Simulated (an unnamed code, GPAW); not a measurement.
# Accuracy in the optics of PbSeS (model structure)

Settings are changed, step by step, from a base run on PbSeS (model structure). The cell was made here by substitution or stacking, whether or not such a phase is known. The cell is first relaxed with the unnamed code.

Main program and level: GPAW 26.7.0; DFT, RPBE, plane-wave PAW (GPAW data sets), scalar-relativistic, RPA, optical limit.

Most raw output is cut from this account.

### Step 1. The starting structure

The cell holds 3 atoms: 1 Pb, 1 Se and 1 S. Cell: a = 3.825 Å, b = 3.825 Å, c = 29.976 Å, α = 90.0°, β = 90.0°, γ = 120.0°. All Sn replaced by Pb in a single layer of SnSeS. Vacuum lies along c. The height across the vacuum is the one that the program set for its solve, not the one typed.

### Step 2. Relaxation

The structure was built or cut out here, so it is relaxed before any spectrum is computed.

This step: DFT, RPBE, plane-wave PAW, default files, scalar-relativistic, relaxation (unnamed code).

Contents of input.yaml:

```yaml
crystal:
  lattice:
    - [3.8252831424, 5.8e-09, 0.0]
    - [-1.9126415762, 3.3127923751, 0.0]
    - [0.0, 0.0, 19.0352208]
  atoms:
    - { symbol: Pb, position: [0.3333333333, 0.6666666667, 0.49609936] }
    - { symbol: Se, position: [0.0, 0.0, 0.58110632] }
    - { symbol: S, position: [0.6666666667, 0.3333333333, 0.41889368] }
  periodic: [true, true, false]
kpoints:
  mp_grid: { grid: [7, 7, 1] }
scf:
  occupations: { method: fermi_dirac, width: 0.05 }
hamiltonian:
  xc: rpbe
output:
  forces: true
  stress: true
relax:
  f_tol: 0.02
  max_steps: 50
  cell: {}
```

Run with:

```sh
dft run input.yaml --threads 1 --pin off --max-ram 4096MiB --backend cpu --events-out ev --progress --plain --runs-dir out
```

It took 33 s on 1 thread of Arm Neoverse V2, shared host; peak memory 0.51 GiB.

With the open boundary the program solves in a cell lengthened to 30.0 Å along the normal; volumes below are of that cell.

Relaxation path:

```tsv
step	energy less that of the first step (eV)	largest force component (eV/Å)	volume (Å³)
1	0.0000	1.0974	379.86
2	-0.1285	0.5182	390.09
3	-0.2007	0.2101	405.89
4	-0.2075	0.0613	412.65
5	-0.2079	0.0141	412.58
6*	-0.2083	0.0141	412.58
```

Relaxation steps marked * repeat the geometry before them on a plane-wave basis chosen anew for their cell, so energy and pressure can jump there.

Forces are held to the 6 operations that the run works with; a distortion that breaks them can't arise in this run.

```tsv
cell as run	before	after	change
a (Å)	3.825	3.987	+4.2 %
b (Å)	3.825	3.987	+4.2 %
```

The atoms that moved most (Å, along periodic axes as changes of fractional coordinates times the final cell, across vacuum about the mean position):

```tsv
atom	dx	dy	dz	length
Se2	0.000	0.000	0.068	0.068
S3	0.000	0.000	-0.062	0.062
Pb1	0.000	0.000	-0.006	0.006
```

The relaxed structure:

```xyz
3
Lattice="3.9866 0.0000 0.0000 -1.9933 3.4525 0.0000 0.0000 0.0000 29.9755" Properties=species:S:1:pos:R:3
Pb    0.0000    2.3017    9.4372
Se    0.0000    0.0000   11.1296
S     1.9933    1.1508    7.9119
```

The relaxation ends with a largest force component of 0.014 eV/Å.

### Step 3. Ground state

The self-consistent density comes first; it also tells whether there is a gap, which decides the occupations and the need for a Drude term.

This step: DFT, RPBE, plane-wave PAW (GPAW data sets), scalar-relativistic, ground state (GPAW 26.7.0).

The cell differs from the one that the last finished run ended in (c 29.976 → 19.035 Å).

Contents of gs.py:

```python
from ase import Atoms
from ase.dft.bandgap import bandgap
from gpaw import GPAW, PW, FermiDirac

atoms = Atoms(['Pb', 'Se', 'S'],
              cell=[[3.986608147783, 0.000000006002, 0.000000000000],
                    [-1.993304079090, 3.452503927913, 0.000000000000],
                    [0.000000000000, 0.000000000000, 19.035220800000]],
              scaled_positions=[[0.333333333333, 0.666666666667, 0.495612080300],
                                [0.000000000000, 0.000000000000, 0.584519686800],
                                [0.666666666667, 0.333333333333, 0.415480313200]],
              pbc=[True, True, False])
atoms.calc = GPAW(mode=PW(400), xc='RPBE', kpts={'size': (7, 7, 1), 'gamma': True},
                  occupations=FermiDirac(0.05), maxiter=150, txt='gs.txt')
print('energy (eV)', atoms.get_potential_energy())
print('Fermi level (eV)', atoms.calc.get_fermi_level())
print('valence electrons', atoms.calc.get_number_of_electrons())
print('gap (eV)', bandgap(atoms.calc, output=None)[0])
print('direct gap (eV)', bandgap(atoms.calc, direct=True, output=None)[0])
atoms.calc.write('gs.gpw')
```

Run with:

```sh
OMP_NUM_THREADS=1 python gs.py
```

Numbers from this step:

```
energy                 : -10.37 eV
Fermi energy           : -2.762 eV
gap on the k-mesh      : 0.4031 eV
direct gap on the mesh : 0.6624 eV
electrons              : 26
```

There is a gap, 0.40 eV on this mesh (points off the mesh can give less), so no carriers' term is needed.

### Step 4. Bands for the response

At the fixed density, many empty bands are solved on the mesh of the response, since the spectrum sums over them.

This step: DFT, RPBE, plane-wave PAW (GPAW data sets), scalar-relativistic, bands at fixed density (GPAW 26.7.0).

Contents of nscf.py:

```python
from ase.dft.bandgap import bandgap
from gpaw import GPAW, FermiDirac

calc = GPAW('gs.gpw').fixed_density(kpts={'size': (18, 18, 1), 'gamma': True}, nbands=60, convergence={'bands': 54},
                                    occupations=FermiDirac(0.001), txt='nscf.txt')
print('gap (eV)', bandgap(calc, output=None)[0])
print('direct gap (eV)', bandgap(calc, direct=True, output=None)[0])
print('top band over the Fermi level (eV)', min(calc.get_eigenvalues(kpt=k)[53] for k in range(len(calc.get_ibz_k_points()))) - calc.get_fermi_level())
calc.write('full.gpw', mode='all')
```

Run with:

```sh
OMP_NUM_THREADS=1 python nscf.py
```

This step gave:

```
gap on the k-mesh      : 0.3294 eV
direct gap on the mesh : 0.6033 eV
```

### Step 5. Dielectric function, RPA

Transitions between filled and empty bands, summed over the zone, give the optical response, so mesh, band count and broadening shape it.

The induced potential is part of this response.

This step: DFT, RPBE, plane-wave PAW (GPAW data sets), scalar-relativistic, RPA, optical limit (GPAW 26.7.0).

Contents of df.py:

```python
from gpaw.response.df import DielectricFunction

df = DielectricFunction('full.gpw', frequencies={'type': 'nonlinear', 'domega0': 0.03, 'omega2': 8},
                        ecut=50,
                        eta=0.05,
                        nbands=54,
                        truncation='2D',
                        txt='df.txt')
for direction in ['x', 'z']:
    df.get_polarizability(xc='RPA', direction=direction, filename=f'df_{direction}.csv')
```

Run with:

```sh
OMP_NUM_THREADS=1 python df.py
```

This step gave:

| Property | Result |
| --- | --- |
| static polarisability along x | 6.389 Å |

The absorbance of the free sheet, E ∥ x has structure finer than the step of the table below, so its rows give means over 0.5 eV, whole bins alone (the curve runs from 0 to 18.3 eV). Peaks (eV: height): 2.51: 15.5, 4.61: 17.4, 5.17: 11.2, 5.92: 12.0, 6.28: 16.7, 8.77: 10.1, 9.22: 9.34.

Sum at mesh points, not converged in k; values under the direct gap are tails of Lorentzian lines. The absorbance of the free sheet, E ∥ x by photon energy; means over each step:

```tsv
photon energy (eV)	absorbance of the free sheet, E ∥ x (%)
0.5	0.352
1.0	1.74
1.5	3.44
2.0	3.75
2.5	11.1
3.0	7.03
3.5	6.63
4.0	9.67
4.5	14.7
5.0	10.1
5.5	7.88
6.0	11.4
6.5	11.2
7.0	4.85
7.5	2.92
8.0	2.70
8.5	5.52
9.0	8.56
9.5	6.24
10.0	4.93
10.5	4.36
11.0	4.71
11.5	4.54
12.0	3.54
12.5	4.06
13.0	4.12
13.5	4.55
14.0	4.41
14.5	3.52
15.0	3.07
15.5	2.65
16.0	2.52
16.5	2.26
17.0	1.96
17.5	2.12
18.0	2.47
```

### Step 6. Fewer bands

The geometry of step 5 again, with the band count changed.

How many empty bands does the window need?

Edit df.py of step 5 so:

```diff
@@ -5,6 +5,6 @@
                         eta=0.05,
-                        nbands=54,
+                        nbands=26,
                         truncation='2D',
                         txt='df.txt')
-for direction in ['x', 'z']:
+for direction in ['x']:
     df.get_polarizability(xc='RPA', direction=direction, filename=f'df_{direction}.csv')
```

Run with:

```sh
OMP_NUM_THREADS=1 python df.py
```

Numbers from this step:

- static polarisability along x: 6.332 Å

The runs together. The absorbance of the free sheet by photon energy; read off at these points:

```tsv
photon energy (eV)	base run (%)	fewer bands (%)
0.00	0	0
0.50	0.128	0.127
1.00	1.61	1.60
1.50	3.78	3.76
2.00	3.94	3.92
2.50	15.3	15.0
3.00	7.29	7.26
3.50	6.75	6.66
4.00	10.1	9.85
4.42	15.8	15.9
4.50	14.3	14.4
4.61	17.3	17.4
5.00	9.05	9.08
5.50	7.16	-
5.92	11.9	-
6.00	10.7	-
6.28	16.7	-
6.50	10.0	-
7.00	4.87	-
7.50	3.16	-
8.00	2.98	-
8.50	5.80	-
9.00	7.49	-
9.50	5.99	-
10.00	4.56	-
10.50	4.24	-
11.00	5.03	-
11.50	4.69	-
12.00	3.54	-
12.50	4.07	-
13.00	3.86	-
13.50	4.72	-
14.00	4.75	-
14.50	3.48	-
15.00	3.04	-
15.50	2.68	-
16.00	2.42	-
16.50	2.30	-
17.00	1.86	-
17.50	2.08	-
18.00	2.51	-
```

The static polarisability goes from 6.39 to 6.33 Å.

### Step 7. Scissors of 1.5 eV

The gap is opened by hand; the transitions move up and the static response falls.

Edit df.py of step 6 so:

```diff
@@ -5,4 +5,5 @@
                         eta=0.05,
-                        nbands=26,
+                        nbands=54,
                         truncation='2D',
+                        eshift=1.5,
                         txt='df.txt')
```

Run with:

```sh
OMP_NUM_THREADS=1 python df.py
```

This step gave:

```
static polarisability along x : 3.944 Å
```

The sum runs over mesh points 0.10 Å⁻¹ apart with no interpolation, so peaks are partly noise of the mesh and static values carry its error.

The absorbance of the free sheet has structure finer than the step of the table below, so its rows give means over 0.5 eV, whole bins alone (the curve runs from 0 to 18.3 eV). Peaks (eV: height): base run 2.51: 15.5, 4.61: 17.4, 5.17: 11.2, 5.92: 12.0, 6.28: 16.7, 8.77: 10.1, 9.22: 9.34; scissors of 1.5 eV 3.30: 9.32, 4.02: 22.9, 6.12: 21.4, 7.79: 20.1, 10.31: 11.3.

The runs together. The absorbance of the free sheet by photon energy; means over each step:

```tsv
photon energy (eV)	base run (%)	scissors of 1.5 eV (%)
0.5	0.352	0.00472
1.0	1.74	0.0217
1.5	3.44	0.0773
2.0	3.75	1.22
2.5	11.1	4.31
3.0	7.03	6.69
3.5	6.63	6.49
4.0	9.67	16.7
4.5	14.7	10.4
5.0	10.1	9.36
5.5	7.88	13.0
6.0	11.4	18.7
6.5	11.2	12.8
7.0	4.85	9.92
7.5	2.92	14.0
8.0	2.70	13.7
8.5	5.52	5.95
9.0	8.56	3.55
9.5	6.24	3.24
10.0	4.93	6.48
10.5	4.36	9.94
11.0	4.71	7.25
11.5	4.54	5.73
12.0	3.54	5.00
12.5	4.06	5.40
13.0	4.12	5.17
13.5	4.55	4.02
14.0	4.41	4.60
14.5	3.52	4.66
15.0	3.07	5.12
15.5	2.65	4.99
16.0	2.52	3.98
16.5	2.26	3.46
17.0	1.96	2.98
17.5	2.12	2.83
18.0	2.47	2.52
```

The static polarisability goes from 6.39 to 3.94 Å.

### Step 8. Another setting tried

In this try the input is made faulty on purpose, to show what that does.

Edit df.py of step 7 so:

```diff
@@ -5,5 +5,4 @@
                         eta=0.05,
-                        nbands=54,
+                        nbands=114,
                         truncation='2D',
-                        eshift=1.5,
                         txt='df.txt')
```

Run with:

```sh
OMP_NUM_THREADS=1 python df.py
```

The run ended with an error.

The fault put into the input: more bands than the ground-state file holds.

The base run's input doesn't have this fault.

### Step 9. Broadening, 0.5 eV

The broadening is typed; it stands in for lifetimes and for the finite mesh, and it sets peak heights.

Edit df.py of step 8 so:

```diff
@@ -4,4 +4,4 @@
                         ecut=50,
-                        eta=0.05,
-                        nbands=114,
+                        eta=0.5,
+                        nbands=54,
                         truncation='2D',
```

Run with:

```sh
OMP_NUM_THREADS=1 python df.py
```

Numbers from this step:

| Quantity | Value |
| --- | --- |
| static polarisability along x | 5.862 Å |

The absorbance of the free sheet has structure finer than the step of the table below, so its rows give means over 0.5 eV, whole bins alone (the curve runs from 0 to 18.3 eV). Peaks (eV: height): base run 2.51: 15.5, 4.61: 17.4, 5.17: 11.2, 5.92: 12.0, 6.28: 16.7, 8.77: 10.1, 9.22: 9.34; broadening, 0.5 eV 4.56: 10.6, 9.02: 6.61.

The runs together. The absorbance of the free sheet by photon energy; means over each step:

```tsv
photon energy (eV)	base run (%)	broadening, 0.5 eV (%)
0.5	0.352	0.343
1.0	1.74	1.32
1.5	3.44	2.71
2.0	3.75	4.40
2.5	11.1	6.62
3.0	7.03	7.08
3.5	6.63	7.38
4.0	9.67	8.99
4.5	14.7	10.4
5.0	10.1	9.80
5.5	7.88	9.22
6.0	11.4	9.68
6.5	11.2	8.94
7.0	4.85	6.61
7.5	2.92	5.07
8.0	2.70	4.77
8.5	5.52	5.68
9.0	8.56	6.54
9.5	6.24	6.14
10.0	4.93	5.45
10.5	4.36	4.95
11.0	4.71	4.76
11.5	4.54	4.53
12.0	3.54	4.23
12.5	4.06	4.20
13.0	4.12	4.27
13.5	4.55	4.30
14.0	4.41	4.12
14.5	3.52	3.73
15.0	3.07	3.33
15.5	2.65	3.03
16.0	2.52	2.81
16.5	2.26	2.61
17.0	1.96	2.48
17.5	2.12	2.52
18.0	2.47	2.69
```

The static polarisability goes from 6.39 to 5.86 Å.

### Step 10. Runs side by side

Missteps, static runs and runs along another axis are left out of this table.

Results by setting:

```tsv
no.	run	static polarisability along x (Å)
1	dielectric function, RPA	6.389
2	fewer bands	6.332
3	scissors of 1.5 eV	3.944
4	broadening, 0.5 eV	5.862
```

### Step 11. Outcome

* static polarisability along x: 6.39 Å

The static polarisability, missteps apart, moves most in “scissors of 1.5 eV” (-38 %) and “broadening, 0.5 eV” (-8 %). It changes by under 1 % in “fewer bands”. On the mesh the gap is 0.33 eV and the least direct gap 0.60 eV, so on this mesh the band edges lie at different points. Across the runs of step 10 the static polarisability along x runs from 3.94 Å (scissors of 1.5 eV) to 6.39 Å (dielectric function, RPA). Excitons and phonon-assisted transitions are missing; RPBE gaps are as a rule too small, which pulls the onset down and the polarisability up, while the missing spin-orbit coupling works the other way with such heavy atoms. Spin-orbit coupling is left out although heavy atoms are present. The curves end at 18 eV, about where the summed bands run out. GPAW gives the polarisability directly, with the Coulomb interaction cut off across the sheet. In the base run the sum runs over mesh points 0.10 Å⁻¹ apart with no interpolation, so peaks are partly noise of the mesh; over so small a direct gap single mesh points weigh heavily, so ε∞, n and their changes from run to run can be far off.

[Machine, clock and banner lines and Python warnings are left out of the logs.]

[Logs are printed without paths, hosts, clocks, repeated set-up lines and the standing remarks that a program may print on its own settings, such as how far it seeks lower states.]

[Hosts, paths, dates, database ids (printed as entryN), source tags and the programs' standing remarks are cut or masked in the printed files.]
